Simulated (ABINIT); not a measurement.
## Quasiparticle gap of PbS (Galena) in ABINIT

Aim: the G0W0 gap of PbS (Galena) on PBE, step by step.

Calculated with ABINIT 10.8.3; PBE and many-body steps on it, plane waves.

The database entry behind the starting cell differs from later determinations by our own check (about 0.1 % short), so it need not match the best structure at ambient conditions.

### Step 1. Set-up

It takes space group Fm-3m (No. 225, cubic). Conventional cell: a = 5.931 Å, b = 5.931 Å, c = 5.931 Å, α = 90.00°, β = 90.00°, γ = 90.00°. Nearest to Pb lie 6 S at 2.97 Å. Nearest to S lie 6 Pb at 2.97 Å. Farther neighbours and most contacts between anions are not listed.

As a file:

```cif
data_structure
_symmetry_space_group_name_H-M 'P 1'
_symmetry_Int_Tables_number 1
_cell_length_a 4.1942
_cell_length_b 4.1942
_cell_length_c 4.1942
_cell_angle_alpha 60.000
_cell_angle_beta 60.000
_cell_angle_gamma 60.000
_cell_volume 52.17
loop_
_atom_site_label
_atom_site_type_symbol
_atom_site_fract_x
_atom_site_fract_y
_atom_site_fract_z
_atom_site_occupancy
Pb1 Pb 0.00000 0.00000 0.00000 1
S2 S 0.50000 0.50000 0.50000 1
```

The cell and positions come from the Crystallography Open Database and are kept as given unless a step says otherwise. Spin-orbit coupling is left out unless a step names it.

### Step 2. Ground state

This step: ABINIT 10.8.3; DFT, PBE, plane waves, norm-conserving pseudopotentials.

The ground-state density comes first.

The input, run.abi:

```
acell 3*1.0 Angstrom
rprim 
  0.000000000000 2.965750000000 2.965750000000
  2.965750000000 -0.000000000000 2.965750000000
  2.965750000000 2.965750000000 0.000000000000
ntypat 2
znucl 82 16
natom 2
typat 1 2
xred 
  0.000000000000 0.000000000000 0.000000000000
  0.500000000000 0.500000000000 0.500000000000
pp_dirpath "pseudos"
pseudos "Pb.upf, S.upf"
ecut 32
ngkpt 6 6 6
nshiftk 1
shiftk 0 0 0
kptopt 1
chksymbreak 0
nband 19
occopt 1
tolvrs 1e-10
nstep 60
prtwf 0
optforces 0
optstress 0
indata_prefix "in"
outdata_prefix "out"
tmpdata_prefix "tmp"
```

Run with:

```
> OMP_NUM_THREADS=1 mpirun -n 4 abinit run.abi > log
```

Numbers of over 12 decimals in the logs are rounded to 6 here.

Output:

```text
.Version 10.8.3 of ABINIT. v10.8.2 released Aug 2026.

 Symmetries : space group Fm -3 m (#225); Bravais cF (face-center cubic)
================================================================================
 Values of the parameters that define the memory need of the present run
     intxc =       0    ionmov =       0      iscf =       7    lmnmax =       7
     lnmax =       7     mgfft =      45  mpssoang =       4    mqgrid =    3001
     natom =       2  nloc_mem =       1    nspden =       1   nspinor =       1
    nsppol =       1      nsym =      48    n1xccc =    2501    ntypat =       2
    occopt =       1   xclevel =       2
-    mband =          19        mffmem =           1         mkmem =           4
       mpw =        3060          nfft =       91125          nkpt =          16
================================================================================
  Rough estimation (10% accuracy) of disk space for files :
================================================================================

--------------------------------------------------------------------------------
------------- Echo of variables that govern the present computation ------------
--------------------------------------------------------------------------------
 -outvars: echo values of preprocessed input variables --------
            acell      1.8897261259E+00  1.8897261259E+00  1.8897261259E+00 Bohr

      chksymbreak           0
             ecut      3.20000000E+01 Hartree
-          fftalg         312

              ixc     -101130
              kpt      0.00000000E+00  0.00000000E+00  0.00000000E+00
                       1.66666667E-01  0.00000000E+00  0.00000000E+00
                       3.33333333E-01  0.00000000E+00  0.00000000E+00
                       5.00000000E-01  0.00000000E+00  0.00000000E+00
                       1.66666667E-01  1.66666667E-01  0.00000000E+00
                       3.33333333E-01  1.66666667E-01  0.00000000E+00
                       5.00000000E-01  1.66666667E-01  0.00000000E+00
                      -3.33333333E-01  1.66666667E-01  0.00000000E+00
                      -1.66666667E-01  1.66666667E-01  0.00000000E+00
   [... 5 further rows ...]
                      -3.33333333E-01  3.33333333E-01  1.66666667E-01
                      -3.33333333E-01  5.00000000E-01  1.66666667E-01
         kptrlatt        6    0    0      0    6    0      0    0    6
          kptrlen      4.75553798E+01
P           mkmem           4
            natom           2
            nband          19
            ngfft          45      45      45
             nkpt          16
            nstep          60
             nsym          48
           ntypat           2
              occ      2.000000  2.000000  2.000000  2.000000  2.000000  2.000000
                       2.000000  2.000000  2.000000  2.000000  2.000000  2.000000
                       2.000000  2.000000  0.000000  0.000000  0.000000  0.000000
                       0.000000
        optforces           0
        optstress           0
            prtwf           0
            rprim      0.0000000000E+00  2.9657500000E+00  2.9657500000E+00
[...]
spgroup         225

           tolvrs      1.00000000E-10

             xred      0.0000000000E+00  0.0000000000E+00  0.0000000000E+00
[...]
znucl       82.00000   16.00000

================================================================================

 chkinp: Checking input parameters for consistency.

================================================================================
== DATASET  1 ==================================================================
-   mpi_nproc: 4, omp_nthreads: 1 (-1 if OMP is not activated)

--- !DatasetInfo
iteration_state: {dtset: 1, }
dimensions: {natom: 2, nkpt: 16, mband: 19, nsppol: 1, nspinor: 1, nspden: 1, mpw: 3060, }
cutoff_energies: {ecut:  32.0, pawecutdg:  -1.0, }
electrons: {nelect:   2.80000000E+01, charge:   0.00000000E+00, occopt:   1.00000000E+00, tsmear:   1.00000000E-02, }

 Real(R)+Recip(G) space primitive vectors, cartesian coordinates (Bohr,Bohr^-1):
 R(1)=  0.0000000  5.6044553  5.6044553  G(1)= -0.0892147  0.0892147  0.0892147
 R(2)=  5.6044553  0.0000000  5.6044553  G(2)=  0.0892147 -0.0892147  0.0892147
 R(3)=  5.6044553  5.6044553  0.0000000  G(3)=  0.0892147  0.0892147 -0.0892147
 Unit cell volume ucvol=  3.5207097E+02 bohr^3
 Angles (23,13,12)=  6.00000000E+01  6.00000000E+01  6.00000000E+01 degrees

 getcut: wavevector=  0.0000  0.0000  0.0000  ngfft=  45  45  45
         ecut(hartree)=     32.000   => boxcut(ratio)=   2.18004

--- Pseudopotential description ------------------------------------------------
- Pb Generated using ONCVPSP code by D. R. Hamann
- 82.00000  22.00000  220131                  znucl, zion, pspdat
12 -101130 3 -1 1692                          pspcod,pspxc,lmax,lloc,mmax
     nproj     2     2     2     1
  pspatm : epsatm=   27.21822286
         --- l  ekb(1:nproj) -->
[...]
3    9.337611
 pspatm: atomic psp has been read  and splines computed

- S Generated using ONCVPSP code by D. R. Hamann
- 16.00000   6.00000  220131                  znucl, zion, pspdat
12 -101130 2 -1 1148                          pspcod,pspxc,lmax,lloc,mmax
     nproj     2     2     2     0
  pspatm : epsatm=    9.04179067
         --- l  ekb(1:nproj) -->
[...]
pspatm: atomic psp has been read  and splines computed

   1.01528038E+03                                ecore*ucvol(ha*bohr**3)
--------------------------------------------------------------------------------

_setup2: Arith. and geom. avg. npw (full set) are    3046.319    3046.299

================================================================================

--- !BeginCycle
iteration_state: {dtset: 1, }
solver: {iscf: 7, nstep: 60, nline: 4, wfoptalg: 0, }
tolerances: {tolvrs: 1.00E-10, }

     iter   Etot(hartree)      deltaE(h)  residm     vres2
 ETOT  1  -220.68025648267    -2.207E+02 2.025E-01 2.587E+02
 ETOT  2  -220.81960154056    -1.393E-01 2.991E-02 6.664E+01
 ETOT  3  -220.82861874230    -9.017E-03 1.168E-03 3.205E-01
 ETOT  4  -220.82863321299    -1.447E-05 1.522E-03 3.308E-02
 ETOT  5  -220.82863816220    -4.949E-06 5.231E-04 1.171E-02
 ETOT  6  -220.82863952394    -1.362E-06 2.774E-04 3.011E-04
 ETOT  7  -220.82863956775    -4.381E-08 4.469E-04 1.062E-06
 ETOT  8  -220.82863956787    -1.193E-10 1.710E-04 9.265E-10
 ETOT  9  -220.82863956789    -1.552E-11 3.188E-04 7.596E-11

 At SCF step    9       vres2   =  7.60E-11 < tolvrs=  1.00E-10 =>converged.

--- !ResultsGS
iteration_state: {dtset: 1, }
comment   : Summary of ground state results
lattice_vectors:
- [  0.0000000,   5.6044553,   5.6044553, ]
- [  5.6044553,  -0.0000000,   5.6044553, ]
- [  5.6044553,   5.6044553,   0.0000000, ]
lattice_lengths: [   7.92590,    7.92590,    7.92590, ]
lattice_angles: [ 60.000,  60.000,  60.000, ] # degrees, (23, 13, 12)
lattice_volume:   3.5207097E+02
convergence: {deltae: -1.552E-11, res2:  7.596E-11, residm:  3.188E-04, diffor:  0.000E+00, }
etotal    :  -2.20828640E+02
entropy   :   0.00000000E+00
fermie    :   2.61321931E-01
cartesian_stress_tensor: null
pressure_GPa: null
xred      :
- [  0.0000E+00,   0.0000E+00,   0.0000E+00, Pb]
- [  5.0000E-01,   5.0000E-01,   5.0000E-01,  S]
cartesian_forces: null
force_length_stats: {min: null, max: null, mean: null, }

 Integrated electronic density in atomic spheres:
 ------------------------------------------------
 Atom  Sphere_radius  Integrated_density
    1        2.00000         17.98879791
    2        2.00000          3.85850451
================================================================================

 ----iterations are completed or convergence reached----

 Mean square residual over all n,k,spin=   11.405E-07; max=  31.883E-05
 reduced coordinates (array xred) for    2 atoms
       0.000000000000      0.000000000000      0.000000000000
       0.500000000000      0.500000000000      0.500000000000
 rms dE/dt=  0.0000E+00; max dE/dt=  0.0000E+00; dE/dt below (all hartree)
    1       0.000000000000      0.000000000000      0.000000000000
    2       0.000000000000      0.000000000000      0.000000000000

 cartesian coordinates (angstrom) at end:
    1      0.000000     0.000000     0.000000
    2      2.965750     2.965750     2.965750
 length scales=  1.889726125908  1.889726125908  1.889726125908 bohr
              =  1.000000000000  1.000000000000  1.000000000000 angstroms
 prteigrs : about to open file out_EIG
 Fermi (or HOMO) energy (hartree) =   0.26132   Average Vxc (hartree)=  -0.36690
 Eigenvalues (hartree) for nkpt=  16  k points:
 kpt#   1, nband= 19, wtk=  0.00463, kpt=  0.0000  0.0000  0.0000 (reduced coord)
  -4.87332   -2.73092   -2.73092   -2.73092   -0.35750   -0.35750   -0.35750   -0.35691
  -0.35691   -0.23845    0.03951    0.18133    0.18133    0.18133    0.45279    0.45279
   0.45279    0.50769    0.50769
 prteigrs : prtvol=0 or 1, do not print more k-points.

--- !EnergyTerms
iteration_state     : {dtset: 1, }
comment             : Components of total free energy in Hartree
kinetic             :  6.27619306944235E+01
hartree             :  6.47170384811410E+01
xc                  : -3.71375939848818E+01
Ewald energy        : -1.19182758947334E+02
psp_core            :  2.88373785379895E+00
local_psp           : -2.10182062179208E+02
non_local_psp       :  1.53110685141707E+01
total_energy        : -2.20828639567890E+02
total_energy_eV     : -6.00905340545637E+03
band_energy         : -2.91494927102677E+01

== END DATASET(S) ==============================================================
================================================================================

 -outvars: echo values of variables after computation  --------
           etotal     -2.2082863957E+02
            nband          19
             nkpt          16
          spgroup         225
 [... the other variables as echoed above ...]

 Calculation completed.
```

It took 13 s on 4 MPI ranks of Arm Neoverse V1, shared host; peak memory 0.32 GiB; 52 s of CPU time.

Numbers from this step:

| Property | Result |
| --- | --- |
| total energy | -6009.0534 eV |
| gap | 0.3622 eV |
| k of the valence top | 0.5, 0, 0 |
| k of the conduction bottom | 0.5, 0, 0 |
| least direct gap | 0.3622 eV |

The gap is direct, at (0.500, 0.000, 0.000).

[end of part 1 of 3]

[Paths, hosts, dates, memory and timing lines, banners, echoed tables and standing remarks are left out of the program output.]

[Logs are printed without paths, hosts, clocks, repeated set-up lines and the standing remarks that a program may print on its own settings, such as how far it seeks lower states.]

[Runs of the session that timed out or met a known fault of the program may be left out.]

[Hosts, paths, dates, database ids (printed as entryN), source tags and the programs' standing remarks are cut or masked in the printed files.]

[G0W0 gaps are taken among the corrected bands and points alone; a level outside them can change the order at an edge.]

[Where the unnamed code stands beside ABINIT at settings called matched, ABINIT's density can come from a denser mesh and the files from another edition; pairs whose starting gaps differed by over 0.03 eV were left out, so agreement reads better than it is.]
